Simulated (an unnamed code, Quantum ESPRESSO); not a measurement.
# WN2 (P-6m2): Raman and infrared activity, part 2 of 3

Which lines does WN2 (P-6m2) show in Raman and infrared spectra?

Quantum ESPRESSO 8.0 development, patched; DFT LDA, scalar-relativistic, plane waves, PseudoDojo norm-conserving pseudopotentials.

So far. Step 2 (A probe with smearing): A gap of 1.3 eV opens on this mesh, so the crystal is taken as an insulator; the start stands at -14 GPa. Step 4 (Ground state): The cell stands at -0.24 GPa, close enough for stiff modes, while soft ones can move. The relaxed cell has a = 2.874, c = 3.869 Å (conventional setting).

### 5. Linear response at Γ

At q = 0 one unit cell holds all displacements; symmetry groups them into irreducible representations that are solved one by one. The response to a field gives ε∞ and the Born charges, which polar modes need. Third-order response adds the Raman tensors.

File ph.in:

```
phonons
 &inputph
    prefix='x',
    outdir='./tmp',
    fildyn='g.dyn',
    tr2_ph=1.0d-18,
    epsil=.true.,
    lraman=.true.,
    elop=.true.,
 /
0.000000000 0.000000000 0.000000000
```

Launch:

```
$ OMP_NUM_THREADS=1 mpirun -n 8 ph.x -nk 8 -in ph.in > ph.out
```

Log:

```text
[banners, grids, parts of the stress and lines that vanish by symmetry left out]
[banner, memory and clock lines left out]
Program PHONON v.8.0dev

[...]
(   1q-points):
[...]
Exchange-correlation= PW
                           (   1   4   0   0   0   0   0)
[...]
kinetic-energy cut-off    =      72.0000  Ry
     charge density cut-off    =     288.0000  Ry
     convergence threshold     =      1.0E-18
[...]
Exchange-correlation= PW
                           (   1   4   0   0   0   0   0)
[...]
q = (   0.0000000   0.0000000   0.0000000 )
     13 Sym.Ops. (with q -> -q+G )
     G cutoff =  215.1937  (  15453 G-vectors)     FFT grid: ( 30, 30, 40)
     number of k points=    48
[...]
Mode symmetry, D_3h (-62m) point group:
[...]
Dielectric constant
[...]
End of electric fields calculation
          Dielectric constant in cartesian axis
          (      14.256215965      -0.000000003      -0.000000000 )
          (      -0.000000003      14.256215965       0.000000000 )
          (       0.000000000      -0.000000000      10.701403508 )
          Effective charges (d Force / dE) in cartesian axis without acoustic sum rule applied (asr)
           atom    1  W     Mean Z*:        0.15931
      Ex  (        0.43697        0.00000        0.00000 )
      Ey  (        0.00000        0.43697       -0.00000 )
      Ez  (        0.00000        0.00000       -0.39602 )
           atom    2  N     Mean Z*:       -0.07854
      Ex  (       -0.21664        0.00000        0.00000 )
      Ey  (        0.00000       -0.21664        0.00000 )
      Ez  (       -0.00000       -0.00000        0.19768 )
           atom    3  N     Mean Z*:       -0.07854
      Ex  (       -0.21664        0.00000        0.00000 )
      Ey  (        0.00000       -0.21664       -0.00000 )
      Ez  (       -0.00000       -0.00000        0.19768 )
          Effective charges Sum: Mean:        0.00223
[...]
Effective charges (d Force / dE) in cartesian axis with asr applied:
           atom    1  W     Mean Z*:        0.15856
[...]
atom    2  N     Mean Z*:       -0.07928
[...]
atom    3  N     Mean Z*:       -0.07928
[...]
Dielectric constant from finite-differences
          (      14.256097732      -0.000000003       0.000000000 )
          (      -0.000000003      14.256097732       0.000000000 )
          (       0.000000000      -0.000000000      10.701357413 )
[...]
(       0.000000000      81.795204119       0.000000000 )
          (      81.795204119      -0.000000033      -0.000000000 )
          (       0.000000000      -0.000000000       0.000000000 )
          (      81.795204119      -0.000000033      -0.000000000 )
          (      -0.000000033     -81.795204116      -0.000000000 )
          (      -0.000000000      -0.000000000       0.000000000 )
          (       0.000000000      -0.000000000       0.000000000 )
          (      -0.000000000       0.000000000       0.000000000 )
[...]
(      -0.000000001      -2.068633188      -0.043082141 )
          (       0.000000000      -0.043082141       0.000000000 )
          (       2.240167263      -0.000000000       0.000000000 )
          (      -0.000000000       2.240167263       0.000000000 )
          (       0.000000000       0.000000000      -8.538248625 )
[...]
Representation #   1 mode #   1
[...]
End of self-consistent calculation
     Convergence has been achieved
     Representation #   2 modes #   2   3
[...]
End of self-consistent calculation
     Convergence has been achieved
     Representation #   3 modes #   4   5
[...]
End of self-consistent calculation
     Convergence has been achieved
     Representation #   4 mode #   6
[...]
End of self-consistent calculation
     Convergence has been achieved
     Representation #   5 mode #   7
[...]
End of self-consistent calculation
     Convergence has been achieved
     Representation #   6 modes #   8   9
[...]
End of self-consistent calculation
     Convergence has been achieved
[...]
Dielectric constant in cartesian axis
          (      14.256215965      -0.000000003      -0.000000000 )
          (      -0.000000003      14.256215965       0.000000000 )
          (       0.000000000      -0.000000000      10.701403508 )
          Effective charges (d Force / dE) in cartesian axis without acoustic sum rule applied (asr)
           atom    1  W     Mean Z*:        0.15931
      Ex  (        0.43697        0.00000        0.00000 )
      Ey  (        0.00000        0.43697       -0.00000 )
      Ez  (        0.00000        0.00000       -0.39602 )
           atom    2  N     Mean Z*:       -0.07854
      Ex  (       -0.21664        0.00000        0.00000 )
      Ey  (        0.00000       -0.21664        0.00000 )
      Ez  (       -0.00000       -0.00000        0.19768 )
           atom    3  N     Mean Z*:       -0.07854
      Ex  (       -0.21664        0.00000        0.00000 )
      Ey  (        0.00000       -0.21664       -0.00000 )
      Ez  (       -0.00000       -0.00000        0.19768 )
          Effective charges Sum: Mean:        0.00223
[...]
Effective charges (d Force / dE) in cartesian axis with asr applied:
           atom    1  W     Mean Z*:        0.15856
[...]
atom    2  N     Mean Z*:       -0.07928
[...]
atom    3  N     Mean Z*:       -0.07928
[...]
q = (    0.000000000   0.000000000   0.000000000 )
[...]
freq (    1) =      -0.018358 [THz] =      -0.612350 [cm-1]
     freq (    2) =      -0.018196 [THz] =      -0.606951 [cm-1]
     freq (    3) =      -0.018196 [THz] =      -0.606951 [cm-1]
     freq (    4) =      17.278952 [THz] =     576.363805 [cm-1]
     freq (    5) =      17.278952 [THz] =     576.363805 [cm-1]
     freq (    6) =      19.478564 [THz] =     649.734953 [cm-1]
     freq (    7) =      19.478564 [THz] =     649.734953 [cm-1]
     freq (    8) =      22.916814 [THz] =     764.422646 [cm-1]
     freq (    9) =      33.674711 [THz] =    1123.267464 [cm-1]
[...]
Mode symmetry, D_3h (-62m) point group:
     freq (   1-   2) =         -0.6  [cm-1]   --> E'              I+R
     freq (   3-   3) =         -0.6  [cm-1]   --> A''2            I
     freq (   4-   5) =        576.4  [cm-1]   --> E'              I+R
     freq (   6-   7) =        649.7  [cm-1]   --> E''             R
     freq (   8-   8) =        764.4  [cm-1]   --> A''2            I
     freq (   9-   9) =       1123.3  [cm-1]   --> A'_1            R
```

Numbers from this step:

| Item | Value |
| --- | --- |
| miss of the charge sum rule | 0.003690 e |
| largest acoustic frequency at the zone centre before the sum rule | -0.61 cm⁻¹ |
| highest optical zone-centre mode (no LO-TO term) | 1123 cm⁻¹ |
| lowest optical zone-centre mode | 576.4 cm⁻¹ |
| mean high-frequency dielectric constant | 13.07 |
| largest Born charge in size (third of the trace) | 0.1593 e |

Born charge (rows field, columns displacement), before the sum rule (e), principal values of the symmetric part by kind of site:

| atom | atoms with these values | low | middle | high | mean |
| --- | --- | --- | --- | --- | --- |
| W1 | 1 | -0.3960 | 0.4370 | 0.4370 | 0.1593 |
| N2 | 2 | -0.2166 | -0.2166 | 0.1977 | -0.0785 |

In full for W1:

```
 0.4370  0.0000  0.0000
 0.0000  0.4370  0.0000
 0.0000  0.0000 -0.3960
```

High-frequency dielectric tensor:

```
14.26  0.00  0.00
 0.00 14.26  0.00
 0.00  0.00 10.70
```

The acoustic modes at Γ come out as far as 0.6 cm⁻¹ from zero, where they should vanish, a small numerical error; the Born charges miss their sum rule by 0.0037 e, which is good.

### 6. Zone-centre analysis

A rigid shift of the crystal must cost nothing, but grids and finite bases break this; the acoustic sum rule is imposed before the matrix is diagonalised again. With Born charges the intensities follow, and the static dielectric tensor.

File dynmat.in:

```
 &input
    fildyn='g.dyn',
    asr='crystal',
    fileig='dynmat.eig',
    lperm=.true.,
 /
```

Launch:

```
$ dynmat.x -in dynmat.in > dynmat.out
```

Log:

```text
[banner, memory and clock lines left out]
Program DYNMAT v.8.0dev

     Reading Dynamical Matrix from file g.dyn
     ...Force constants read
     ...epsilon and Z* read
     ...Raman cross sections read
     Acoustic Sum Rule: || Z*(ASR) - Z*(orig)|| =    3.031836E-03
     Acoustic Sum Rule: ||dyn(ASR) - dyn(orig)||=    1.855948E-05
     A direction for q was not specified:TO-LO splitting will be absent

     Polarizability (A^3 units)
     multiply by 0.199054 for Clausius-Mossotti correction (not under assume_isolated = 'mt')
        29.196654   -0.000000    0.000000
        -0.000000   29.196654   -0.000000
        -0.000000    0.000000   21.367223

     IR activities are in (D/A)^2/amu units
     Raman activities are in A^4/amu units
     multiply Raman by 0.001570 for Clausius-Mossotti correction (not under assume_isolated = 'mt')

# mode   [cm-1]    [THz]      IR          Raman   depol.fact
    1     -0.00   -0.0000    0.0000         0.0011    0.7500
    2      0.00    0.0000    0.0000         0.0009    0.7500
    3      0.00    0.0000    0.0000         0.0001    0.7500
    4    576.37   17.2791    0.1802       255.7404    0.7500
    5    576.37   17.2791    0.1802       255.7404    0.7500
    6    649.73   19.4786    0.0000         0.0964    0.7500
    7    649.73   19.4786    0.0000         0.0964    0.7500
    8    764.43   22.9170    0.1487         0.0000    0.6463
    9   1123.27   33.6747    0.0000      2215.1387    0.6371

Electronic dielectric permittivity tensor (relative, adimensional)
        14.256216   -0.000000    0.000000
        -0.000000   14.256216   -0.000000
        -0.000000    0.000000   10.701404

 ... with zone-center polar mode contributions
        14.298017   -0.000000    0.000000
        -0.000000   14.298017   -0.000000
         0.000000   -0.000000   10.721010
```

Read from the output:

```yaml
mean_static_dielectric_constant: 13.11
```

Unit eigenvectors of the mass-weighted matrix after the sum rule; no LO-TO term. The modes at Γ (shares of kinetic energy by element, %):

| mode | frequency (cm⁻¹) | symmetry | W % | N % |
| --- | --- | --- | --- | --- |
| 1 | 0.0 | acoustic | 87 | 13 |
| 2 | 0.0 | acoustic | 87 | 13 |
| 3 | 0.0 | acoustic | 87 | 13 |
| 4 | 576.4 | E' | 13 | 87 |
| 5 | 576.4 | E' | 13 | 87 |
| 6 | 649.7 | E'' | 0 | 100 |
| 7 | 649.7 | E'' | 0 | 100 |
| 8 | 764.4 | A''2 | 13 | 87 |
| 9 | 1123.3 | A'1 | 0 | 100 |

Displacements in mode 4 (576.4 cm⁻¹), the largest set to 1:
```
W1  -0.15  0.01  0.00
N2   1.00 -0.05  0.00
N3   1.00 -0.05  0.00
```

Displacements in mode 9 (1123.3 cm⁻¹), the largest set to 1:
```
W1   0.00  0.00  0.00
N2   0.00  0.00  1.00
N3   0.00  0.00 -1.00
```

Degenerate modes summed, no LO-TO term. Lines of the infrared spectrum (strongest = 100):

| position (cm⁻¹) | lines merged | label | IR intensity, relative |
| --- | --- | --- | --- |
| 576 | 2 | E' | 100 |
| 650 | 2 | E'' | 0.0 |
| 764 | 1 | A''2 | 41 |
| 1123 | 1 | A'1 | 0.0 |

Degenerate modes summed. Lines of the Raman spectrum (strongest = 100):

| position (cm⁻¹) | lines merged | label | Raman activity, relative |
| --- | --- | --- | --- |
| 576 | 2 | E' | 23 |
| 650 | 2 | E'' | 0.0 |
| 764 | 1 | A''2 | 0.0 |
| 1123 | 1 | A'1 | 100 |

Static dielectric tensor (ions relaxed, fixed cell):

```
14.30  0.00  0.00
 0.00 14.30  0.00
 0.00  0.00 10.72
```

The rule moves no optical mode by more than 0.1 cm⁻¹.

### 7. Sum rules set otherwise: a sum rule for molecules or wires on a crystal

This rule also removes rotations, which suits molecules and not a crystal; it is tried to see the harm.

File dynmat.in:

```
 &input
    fildyn='g.dyn',
    asr='zero-dim',
    fileig='dynmat.eig',
    lperm=.true.,
 /
```

Launch:

```
$ dynmat.x -in dynmat.in > dynmat.out
```

Log:

```text
[banner, memory and clock lines left out]
Program DYNMAT v.8.0dev

     Reading Dynamical Matrix from file g.dyn
     ...Force constants read
     ...epsilon and Z* read
     ...Raman cross sections read
     Warning: this looks like a crystal, not a molecule in a box: use asr = 'crystal'
     Acoustic Sum Rule: || Z*(ASR) - Z*(orig)|| =    5.326101E-01
     Acoustic Sum Rule: ||dyn(ASR) - dyn(orig)||=    1.569583E+00
     Message from routine dynmat:
     WARNING: the charges keep any dipole. Ignore the strengths of the modes set to zero; with q typed a rigid rotation may get a frequency
     A direction for q was not specified:TO-LO splitting will be absent

     Polarizability (A^3 units)
     multiply by 0.199054 for Clausius-Mossotti correction (not under assume_isolated = 'mt')
        29.196654   -0.000000    0.000000
        -0.000000   29.196654   -0.000000
        -0.000000    0.000000   21.367223

     IR activities are in (D/A)^2/amu units
     Raman activities are in A^4/amu units
     multiply Raman by 0.001570 for Clausius-Mossotti correction (not under assume_isolated = 'mt')

# mode   [cm-1]    [THz]      IR          Raman   depol.fact
    1     -0.00   -0.0000    0.0077        47.5609    0.7500
    2     -0.00   -0.0000    0.0260       117.7432    0.7500
    3     -0.00   -0.0000    0.0055        33.8548    0.7500
    4      0.00    0.0000    0.0007         4.0051    0.7500
    5      0.00    0.0000    0.0021         7.4859    0.7500
    6      0.00    0.0000    0.0243        45.2265    0.7500
    7    576.37   17.2791    0.1802       255.7404    0.7500
    8    825.94   24.7612    0.2134         0.0589    0.7500
    9   1123.27   33.6747    0.0000      2215.1387    0.6371

Electronic dielectric permittivity tensor (relative, adimensional)
        14.256216   -0.000000    0.000000
        -0.000000   14.256216   -0.000000
        -0.000000    0.000000   10.701404

 ... with zone-center polar mode contributions
        14.287566    0.018100    0.000000
         0.018100   14.266666    0.000000
         0.000000    0.000000   10.725509
```

The program raised no error, yet the settings are not those of a careful run.

The fault: a sum rule for molecules or wires on a crystal; 3 optical modes are projected out to zero frequency, as if they were rotations.

For a crystal the rule has to be 'simple' or 'crystal'.

Zone-centre frequencies as printed; negative means imaginary. Modes:

| mode | frequency (cm⁻¹) |
| --- | --- |
| 1 | 0 |
| 2 | 0 |
| 3 | 0 |
| 4 | 0 |
| 5 | 0 |
| 6 | 0 |
| 7 | 576.4 |
| 8 | 825.9 |
| 9 | 1123 |

### 8. Sum rules set otherwise (asr no)

Without the rule the raw error of the acoustic modes shows.

File dynmat.in:

```
 &input
    fildyn='g.dyn',
    asr='no',
    fileig='dynmat.eig',
    lperm=.true.,
 /
```

Launch:

```
$ dynmat.x -in dynmat.in > dynmat.out
```

Log:

```text
[banner, memory and clock lines left out]
Program DYNMAT v.8.0dev

     Reading Dynamical Matrix from file g.dyn
     ...Force constants read
     ...epsilon and Z* read
     ...Raman cross sections read
     A direction for q was not specified:TO-LO splitting will be absent

     Polarizability (A^3 units)
     multiply by 0.199054 for Clausius-Mossotti correction (not under assume_isolated = 'mt')
        29.196654   -0.000000    0.000000
        -0.000000   29.196654   -0.000000
        -0.000000    0.000000   21.367223

     IR activities are in (D/A)^2/amu units
     Raman activities are in A^4/amu units
     multiply Raman by 0.001570 for Clausius-Mossotti correction (not under assume_isolated = 'mt')

# mode   [cm-1]    [THz]      IR          Raman   depol.fact
    1     -0.61   -0.0184    0.0000         0.0000    0.7500
    2     -0.61   -0.0182    0.0000         0.0011    0.7500
    3     -0.61   -0.0182    0.0000         0.0011    0.7500
    4    576.36   17.2790    0.1786       255.7404    0.7500
    5    576.36   17.2790    0.1786       255.7404    0.7500
    6    649.73   19.4786    0.0000         0.0964    0.7500
    7    649.73   19.4786    0.0000         0.0964    0.7500
    8    764.42   22.9168    0.1484         0.0000    0.6793
    9   1123.27   33.6747    0.0000      2215.1387    0.6371

Electronic dielectric permittivity tensor (relative, adimensional)
        14.256216   -0.000000    0.000000
        -0.000000   14.256216   -0.000000
        -0.000000    0.000000   10.701404

 ... with zone-center polar mode contributions
        14.297641   -0.000000   -0.000000
        -0.000000   14.297641   -0.000000
        -0.000000   -0.000000   10.720975

)
 **************************************************************************
```

Zone-centre frequencies as printed; negative means imaginary. Modes:

| mode | frequency (cm⁻¹) |
| --- | --- |
| 1 | -0.61 |
| 2 | -0.61 |
| 3 | -0.61 |
| 4 | 576.4 |
| 5 | 576.4 |
| 6 | 649.7 |
| 7 | 649.7 |
| 8 | 764.4 |
| 9 | 1123 |

Against the first rule no mode moves by more than 0.7 cm⁻¹.

### 9. The LO-TO splitting (1 0 0)

A longitudinal polar mode sets up a macroscopic field that stiffens it; the term hangs on the direction from which q goes to zero.

File dynmat.in:

```
 &input
    fildyn='g.dyn',
    asr='crystal',
    fileig='dynmat.eig',
    q(1)=1.0,
    q(2)=0.0,
    q(3)=0.0,
 /
```

Launch:

```
$ dynmat.x -in dynmat.in > dynmat.out
```

Log:

```text
[banner, memory and clock lines left out]
Program DYNMAT v.8.0dev

     Reading Dynamical Matrix from file g.dyn
     ...Force constants read
     ...epsilon and Z* read
     ...Raman cross sections read
     Acoustic Sum Rule: || Z*(ASR) - Z*(orig)|| =    3.031836E-03
     Acoustic Sum Rule: ||dyn(ASR) - dyn(orig)||=    1.855948E-05

     Polarizability (A^3 units)
     multiply by 0.199054 for Clausius-Mossotti correction (not under assume_isolated = 'mt')
        29.196654   -0.000000    0.000000
        -0.000000   29.196654   -0.000000
        -0.000000    0.000000   21.367223

     IR activities are in (D/A)^2/amu units
     Raman activities are in A^4/amu units
     multiply Raman by 0.001570 for Clausius-Mossotti correction (not under assume_isolated = 'mt')

# mode   [cm-1]    [THz]      IR          Raman   depol.fact
    1     -0.00   -0.0000    0.0000         0.0011    0.7500
    2     -0.00   -0.0000    0.0000         0.0011    0.7500
    3      0.00    0.0000    0.0000         0.0000    0.7500
    4    576.37   17.2791    0.1802       255.7404    0.7500
    5    577.21   17.3044    0.1802       255.7404    0.7500
    6    649.73   19.4786    0.0000         0.0964    0.7500
    7    649.73   19.4786    0.0000         0.0964    0.7500
    8    764.43   22.9170    0.1487         0.0000    0.6877
    9   1123.27   33.6747    0.0000      2215.1387    0.6371

[end of the log left out, with the tail of the file of modes that dynmat.x writes under the same name]
```

Read from the output:

| Item | Value |
| --- | --- |
| highest mode moved by the LO-TO term | 577.2 cm⁻¹ |

Zone-centre frequencies as printed; negative means imaginary. Modes:

| mode | frequency (cm⁻¹) |
| --- | --- |
| 1 | 0 |
| 2 | 0 |
| 3 | 0 |
| 4 | 576.4 |
| 5 | 577.2 |
| 6 | 649.7 |
| 7 | 649.7 |
| 8 | 764.4 |
| 9 | 1123 |

The field moves one mode, from 576 to 577 cm⁻¹; the others stay.

### 10. The LO-TO splitting (0 0 1)

File dynmat.in:

```
 &input
    fildyn='g.dyn',
    asr='crystal',
    fileig='dynmat.eig',
    q(1)=0.0,
    q(2)=0.0,
    q(3)=1.0,
 /
```

Launch:

```
$ dynmat.x -in dynmat.in > dynmat.out
```

Log:

```text
[banner, memory and clock lines left out]
Program DYNMAT v.8.0dev

     Reading Dynamical Matrix from file g.dyn
     ...Force constants read
     ...epsilon and Z* read
     ...Raman cross sections read
     Acoustic Sum Rule: || Z*(ASR) - Z*(orig)|| =    3.031836E-03
     Acoustic Sum Rule: ||dyn(ASR) - dyn(orig)||=    1.855948E-05

     Polarizability (A^3 units)
     multiply by 0.199054 for Clausius-Mossotti correction (not under assume_isolated = 'mt')
        29.196654   -0.000000    0.000000
        -0.000000   29.196654   -0.000000
        -0.000000    0.000000   21.367223

     IR activities are in (D/A)^2/amu units
     Raman activities are in A^4/amu units
     multiply Raman by 0.001570 for Clausius-Mossotti correction (not under assume_isolated = 'mt')

# mode   [cm-1]    [THz]      IR          Raman   depol.fact
    1     -0.00   -0.0000    0.0000         0.0011    0.7500
    2     -0.00   -0.0000    0.0000         0.0011    0.7500
    3     -0.00   -0.0000    0.0000         0.0000    0.7500
    4    576.37   17.2791    0.1802       255.7404    0.7500
    5    576.37   17.2791    0.1802       255.7404    0.7500
    6    649.73   19.4786    0.0000         0.0964    0.7500
    7    649.73   19.4786    0.0000         0.0964    0.7500
    8    765.13   22.9379    0.1487         0.0000    0.6388
    9   1123.27   33.6747    0.0000      2215.1387    0.6371

[end of the log left out, with the tail of the file of modes that dynmat.x writes under the same name]
```

Read from the output:

- highest mode moved by the LO-TO term: 765.1 cm⁻¹

Zone-centre frequencies as printed; negative means imaginary. Modes:

| mode | frequency (cm⁻¹) |
| --- | --- |
| 1 | 0 |
| 2 | 0 |
| 3 | 0 |
| 4 | 576.4 |
| 5 | 576.4 |
| 6 | 649.7 |
| 7 | 649.7 |
| 8 | 765.1 |
| 9 | 1123 |

The field moves one mode, from 764 to 765 cm⁻¹; the others stay.

[end of part 2 of 3]

[Host names and launcher messages were left out of these logs when they were recorded.]

[Logs are printed without paths, hosts, clocks, repeated set-up lines and the standing remarks that a program may print on its own settings, such as how far it seeks lower states.]

[Hosts, paths, dates, database ids (printed as entryN), source tags and the programs' standing remarks are cut or masked in the printed files.]
